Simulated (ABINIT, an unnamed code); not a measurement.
# A GW chain in ABINIT: KH2N (P2_1/m)

Aim: the G0W0 gap of KH2N (P2_1/m) on LDA, step by step.

Main program and level: ABINIT 10.8.3; LDA and many-body steps on it, plane waves.

**1. The starting structure**

The structure is monoclinic, space group P2_1/m (No. 11). The conventional cell has a = 4.586 Å, b = 3.904 Å, c = 6.223 Å, α = 90.00°, β = 95.80°, γ = 90.00°. Nearest to K lie 6 H at 2.75 to 2.80 Å and 6 N at 2.99 to 3.26 Å. Nearest to H lie 1 N at 1.04 Å and 3 H at 1.64 to 2.34 Å and 3 K at 2.75 to 2.80 Å. Nearest to N lie 6 H at 1.04 to 3.15 Å and 6 K at 2.99 to 3.26 Å. Farther neighbours and most contacts between anions are not listed.

As a file:

```cif
data_structure
_symmetry_space_group_name_H-M 'P2_1/m'
_symmetry_Int_Tables_number 11
_cell_length_a 4.5860
_cell_length_b 3.9040
_cell_length_c 6.2230
_cell_angle_alpha 90.000
_cell_angle_beta 95.800
_cell_angle_gamma 90.000
_cell_volume 110.84
loop_
_atom_site_label
_atom_site_type_symbol
_atom_site_symmetry_multiplicity
_atom_site_Wyckoff_symbol
_atom_site_fract_x
_atom_site_fract_y
_atom_site_fract_z
_atom_site_occupancy
K1 K 2 e 0.22800 0.25000 0.29500 1
H1 H 4 f 0.29000 0.04000 0.88000 1
N1 N 2 e 0.28900 0.25000 0.77800 1
```

The cell and positions come from the Crystallography Open Database and are kept as given unless a step says otherwise.

**2. Ground state**

This step: ABINIT 10.8.3; DFT, LDA, plane waves, norm-conserving pseudopotentials.

The ground-state density comes first.

The input, run.abi:

```
acell 3*1.0 Angstrom
rprim 
  4.586000000000 -0.000000000000 -0.000000000000
  -0.000000000000 3.904000000000 0.000000000000
  -0.628873337400 0.000000000000 6.191142651000
ntypat 3
znucl 19 1 7
natom 8
typat 1 1 2 2 2 2 3 3
xred 
  0.228000000000 0.250000000000 0.295000000000
  0.772000000000 0.750000000000 0.705000000000
  0.290000000000 0.040000000000 0.880000000000
  0.710000000000 0.540000000000 0.120000000000
  0.710000000000 0.960000000000 0.120000000000
  0.290000000000 0.460000000000 0.880000000000
  0.289000000000 0.250000000000 0.778000000000
  0.711000000000 0.750000000000 0.222000000000
pp_dirpath "pseudos"
pseudos "K.upf, H.upf, N.upf"
ecut 36
ngkpt 4 6 4
nshiftk 1
shiftk 0 0 0
kptopt 1
chksymbreak 0
nband 24
occopt 1
tolvrs 1e-10
nstep 60
prtwf 0
optforces 0
optstress 0
indata_prefix "in"
outdata_prefix "out"
tmpdata_prefix "tmp"
```

Launch:

```sh
$ OMP_NUM_THREADS=1 mpirun -n 4 abinit run.abi > log
```

Numbers of over 12 decimals in the logs are rounded to 6 here.

What it wrote:

```text
.Version 10.8.3 of ABINIT. v10.8.2 released Aug 2026.

 Symmetries : space group P2_1/m (# 11); Bravais mP (primitive monocl.)
================================================================================
 Values of the parameters that define the memory need of the present run
     intxc =       0    ionmov =       0      iscf =       7    lmnmax =       6
     lnmax =       6     mgfft =      64  mpssoang =       3    mqgrid =    3160
     natom =       8  nloc_mem =       1    nspden =       1   nspinor =       1
    nsppol =       1      nsym =       4    n1xccc =    2501    ntypat =       3
    occopt =       1   xclevel =       1
-    mband =          24        mffmem =           1         mkmem =          10
       mpw =        7744          nfft =      122880          nkpt =          40
================================================================================
  Rough estimation (10% accuracy) of disk space for files :
================================================================================

--------------------------------------------------------------------------------
------------- Echo of variables that govern the present computation ------------
--------------------------------------------------------------------------------
 -outvars: echo values of preprocessed input variables --------
            acell      1.8897261259E+00  1.8897261259E+00  1.8897261259E+00 Bohr

      chksymbreak           0
             ecut      3.60000000E+01 Hartree
-          fftalg         312

              ixc       -1012
              kpt      0.00000000E+00  0.00000000E+00  0.00000000E+00
                       2.50000000E-01  0.00000000E+00  0.00000000E+00
                       5.00000000E-01  0.00000000E+00  0.00000000E+00
                       0.00000000E+00  1.66666667E-01  0.00000000E+00
                       2.50000000E-01  1.66666667E-01  0.00000000E+00
                       5.00000000E-01  1.66666667E-01  0.00000000E+00
                       0.00000000E+00  3.33333333E-01  0.00000000E+00
                       2.50000000E-01  3.33333333E-01  0.00000000E+00
                       5.00000000E-01  3.33333333E-01  0.00000000E+00
   [... 29 further rows ...]
                       2.50000000E-01  5.00000000E-01  5.00000000E-01
                       5.00000000E-01  5.00000000E-01  5.00000000E-01
         kptrlatt        4    0    0      0    6    0      0    0    4
          kptrlen      3.46651361E+01
P           mkmem          10
            natom           8
            nband          24
            ngfft          48      40      64
             nkpt          40
            nstep          60
             nsym           4
           ntypat           3
              occ      2.000000  2.000000  2.000000  2.000000  2.000000  2.000000
                       2.000000  2.000000  2.000000  2.000000  2.000000  2.000000
                       2.000000  2.000000  2.000000  2.000000  0.000000  0.000000
                       0.000000  0.000000  0.000000  0.000000  0.000000  0.000000
        optforces           0
        optstress           0
            prtwf           0
            rprim      4.5860000000E+00 -0.0000000000E+00 -0.0000000000E+00
[...]
spgroup          11

           tolvrs      1.00000000E-10

             xred      2.2800000000E-01  2.5000000000E-01  2.9500000000E-01
[...]
znucl       19.00000    1.00000    7.00000

================================================================================

 chkinp: Checking input parameters for consistency.

================================================================================
== DATASET  1 ==================================================================
-   mpi_nproc: 4, omp_nthreads: 1 (-1 if OMP is not activated)

--- !DatasetInfo
iteration_state: {dtset: 1, }
dimensions: {natom: 8, nkpt: 40, mband: 24, nsppol: 1, nspinor: 1, nspden: 1, mpw: 7744, }
cutoff_energies: {ecut:  36.0, pawecutdg:  -1.0, }
electrons: {nelect:   3.20000000E+01, charge:   0.00000000E+00, occopt:   1.00000000E+00, tsmear:   1.00000000E-02, }

 Real(R)+Recip(G) space primitive vectors, cartesian coordinates (Bohr,Bohr^-1):
 R(1)=  8.6662840  0.0000000  0.0000000  G(1)=  0.1153897  0.0000000  0.0117209
 R(2)=  0.0000000  7.3774908  0.0000000  G(2)=  0.0000000  0.1355474  0.0000000
 R(3)= -1.1883984  0.0000000 11.6995640  G(3)=  0.0000000  0.0000000  0.0854733
 Unit cell volume ucvol=  7.4801666E+02 bohr^3
 Angles (23,13,12)=  9.00000000E+01  9.58000000E+01  9.00000000E+01 degrees

 getcut: wavevector=  0.0000  0.0000  0.0000  ngfft=  48  40  64
         ecut(hartree)=     36.000   => boxcut(ratio)=   2.00740

--- Pseudopotential description ------------------------------------------------
- K Generated using ONCVPSP code by D. R. Hamann
- 19.00000   9.00000  180309                  znucl, zion, pspdat
12 -1012 2 -1 2170                            pspcod,pspxc,lmax,lloc,mmax
     nproj     2     2     2
  pspatm : epsatm=    8.21740868
         --- l  ekb(1:nproj) -->
[...]
pspatm: atomic psp has been read  and splines computed

- H Generated using ONCVPSP code by D. R. Hamann
-  1.00000   1.00000  180309                  znucl, zion, pspdat
12 -1012 1 -1 1180                            pspcod,pspxc,lmax,lloc,mmax
     nproj     2     1     0
  pspatm : epsatm=    0.35439867
         --- l  ekb(1:nproj) -->
[...]
1   -0.275071
 pspatm: atomic psp has been read  and splines computed

- N Generated using ONCVPSP code by D. R. Hamann
-  7.00000   5.00000  180309                  znucl, zion, pspdat
12 -1012 1 -1 1058                            pspcod,pspxc,lmax,lloc,mmax
     nproj     2     2     0
  pspatm : epsatm=    5.30777321
         --- l  ekb(1:nproj) -->
[...]
pspatm: atomic psp has been read  and splines computed

   9.10974670E+02                                ecore*ucvol(ha*bohr**3)
--------------------------------------------------------------------------------

_setup2: Arith. and geom. avg. npw (full set) are    7717.198    7717.187

================================================================================

--- !BeginCycle
iteration_state: {dtset: 1, }
solver: {iscf: 7, nstep: 60, nline: 4, wfoptalg: 0, }
tolerances: {tolvrs: 1.00E-10, }

     iter   Etot(hartree)      deltaE(h)  residm     vres2
 ETOT  1  -82.462441935249    -8.246E+01 5.045E-02 2.080E+03
 ETOT  2  -82.413494233041     4.895E-02 1.428E-02 1.748E+03
 ETOT  3  -82.951317774799    -5.378E-01 6.977E-03 8.180E+01
 ETOT  4  -82.969115439204    -1.780E-02 4.718E-03 3.404E+00
 ETOT  5  -82.969896770842    -7.813E-04 1.706E-03 1.296E-01
 ETOT  6  -82.969908447351    -1.168E-05 1.350E-03 1.039E-02
 ETOT  7  -82.969910290164    -1.843E-06 1.253E-03 9.244E-04
 ETOT  8  -82.969910402147    -1.120E-07 1.462E-03 4.982E-05
 ETOT  9  -82.969910404961    -2.814E-09 1.045E-03 1.367E-05
 ETOT 10  -82.969910405618    -6.575E-10 8.571E-04 7.311E-07
 ETOT 11  -82.969910405650    -3.112E-11 5.257E-04 1.808E-08
 ETOT 12  -82.969910405649     8.527E-13 3.545E-04 1.033E-09
 ETOT 13  -82.969910405651    -2.686E-12 3.242E-04 6.564E-11

 At SCF step   13       vres2   =  6.56E-11 < tolvrs=  1.00E-10 =>converged.

--- !ResultsGS
iteration_state: {dtset: 1, }
comment   : Summary of ground state results
lattice_vectors:
- [  8.6662840,  -0.0000000,  -0.0000000, ]
- [ -0.0000000,   7.3774908,   0.0000000, ]
- [ -1.1883984,   0.0000000,  11.6995640, ]
lattice_lengths: [   8.66628,    7.37749,   11.75977, ]
lattice_angles: [ 90.000,  95.800,  90.000, ] # degrees, (23, 13, 12)
lattice_volume:   7.4801666E+02
convergence: {deltae: -2.686E-12, res2:  6.564E-11, residm:  3.242E-04, diffor:  0.000E+00, }
etotal    :  -8.29699104E+01
entropy   :   0.00000000E+00
fermie    :   5.33901398E-02
cartesian_stress_tensor: null
pressure_GPa: null
xred      :
- [  2.2800E-01,   2.5000E-01,   2.9500E-01,  K]
- [  7.7200E-01,   7.5000E-01,   7.0500E-01,  K]
- [  2.9000E-01,   4.0000E-02,   8.8000E-01,  H]
- [  7.1000E-01,   5.4000E-01,   1.2000E-01,  H]
- [  7.1000E-01,   9.6000E-01,   1.2000E-01,  H]
- [  2.9000E-01,   4.6000E-01,   8.8000E-01,  H]
- [  2.8900E-01,   2.5000E-01,   7.7800E-01,  N]
- [  7.1100E-01,   7.5000E-01,   2.2200E-01,  N]
cartesian_forces: null
force_length_stats: {min: null, max: null, mean: null, }

 Integrated electronic density in atomic spheres:
 ------------------------------------------------
 Atom  Sphere_radius  Integrated_density
[...]
================================================================================

 ----iterations are completed or convergence reached----

 Mean square residual over all n,k,spin=   17.343E-07; max=  32.417E-05
 reduced coordinates (array xred) for    8 atoms
[...]
0.710000000000      0.540000000000      0.120000000000
       0.710000000000      0.960000000000      0.120000000000
       0.290000000000      0.460000000000      0.880000000000
       0.289000000000      0.250000000000      0.778000000000
       0.711000000000      0.750000000000      0.222000000000
 rms dE/dt=  0.0000E+00; max dE/dt=  0.0000E+00; dE/dt below (all hartree)
    1       0.000000000000      0.000000000000      0.000000000000
    2       0.000000000000      0.000000000000      0.000000000000
    3       0.000000000000      0.000000000000      0.000000000000
    4       0.000000000000      0.000000000000      0.000000000000
    5       0.000000000000      0.000000000000      0.000000000000
    6       0.000000000000      0.000000000000      0.000000000000
    7       0.000000000000      0.000000000000      0.000000000000
    8       0.000000000000      0.000000000000      0.000000000000

 cartesian coordinates (angstrom) at end:
    1      0.860090     0.976000     1.826387
    2      3.097036     2.928000     4.364756
    3      0.776531     0.156160     5.448206
    4      3.180595     2.108160     0.742937
    5      3.180595     3.747840     0.742937
    6      0.776531     1.795840     5.448206
    7      0.836091     0.976000     4.816709
    8      3.121036     2.928000     1.374434
 length scales=  1.889726125908  1.889726125908  1.889726125908 bohr
              =  1.000000000000  1.000000000000  1.000000000000 angstroms
 prteigrs : about to open file out_EIG
 Fermi (or HOMO) energy (hartree) =   0.05339   Average Vxc (hartree)=  -0.31249
 Eigenvalues (hartree) for nkpt=  40  k points:
 kpt#   1, nband= 24, wtk=  0.01042, kpt=  0.0000  0.0000  0.0000 (reduced coord)
  -1.01718   -1.01593   -0.48839   -0.47501   -0.42215   -0.41964   -0.41614   -0.41523
  -0.41469   -0.41147   -0.15319   -0.13968   -0.04304   -0.01827    0.03728    0.05339
   0.11658    0.18984    0.26041    0.27221    0.27592    0.29949    0.30320    0.34192
 prteigrs : prtvol=0 or 1, do not print more k-points.

--- !EnergyTerms
iteration_state     : {dtset: 1, }
comment             : Components of total free energy in Hartree
kinetic             :  3.68523660050848E+01
hartree             :  2.04439307021382E+01
xc                  : -1.98607757605679E+01
Ewald energy        : -5.25670079026876E+01
psp_core            :  1.21785344539701E+00
local_psp           : -7.51115705528396E+01
non_local_psp       :  6.05529365782368E+00
total_energy        : -8.29699104056514E+01
total_energy_eV     : -2.25772627884262E+03
band_energy         : -1.16238794227793E+01

== END DATASET(S) ==============================================================
================================================================================

 -outvars: echo values of variables after computation  --------
           etotal     -8.2969910406E+01
            nband          24
             nkpt          40
          spgroup          11
 [... the other variables as echoed above ...]

 Calculation completed.
```

It took 65 s on 4 MPI ranks of Arm Neoverse V2, shared host; peak memory 0.45 GiB.

Numbers from this step:

```
total energy               : -2257.7263 eV
gap                        : 1.719 eV
k of the valence top       : 0, 0, 0
k of the conduction bottom : 0, 0, 0
least direct gap           : 1.719 eV
```

The gap is direct, at Γ.

[end of part 1 of 3]

[Paths, hosts, dates, memory and timing lines, banners, echoed tables and standing remarks are left out of the program output.]

[Logs are printed without paths, hosts, clocks, repeated set-up lines and the standing remarks that a program may print on its own settings, such as how far it seeks lower states.]

[Runs of the session that timed out or met a known fault of the program may be left out.]

[Hosts, paths, dates, database ids (printed as entryN), source tags and the programs' standing remarks are cut or masked in the printed files.]

[G0W0 gaps are taken among the corrected bands and points alone; a level outside them can change the order at an edge.]

[Where the unnamed code stands beside ABINIT at settings called matched, ABINIT's density can come from a denser mesh and the files from another edition; pairs whose starting gaps differed by over 0.03 eV were left out, so agreement reads better than it is.]
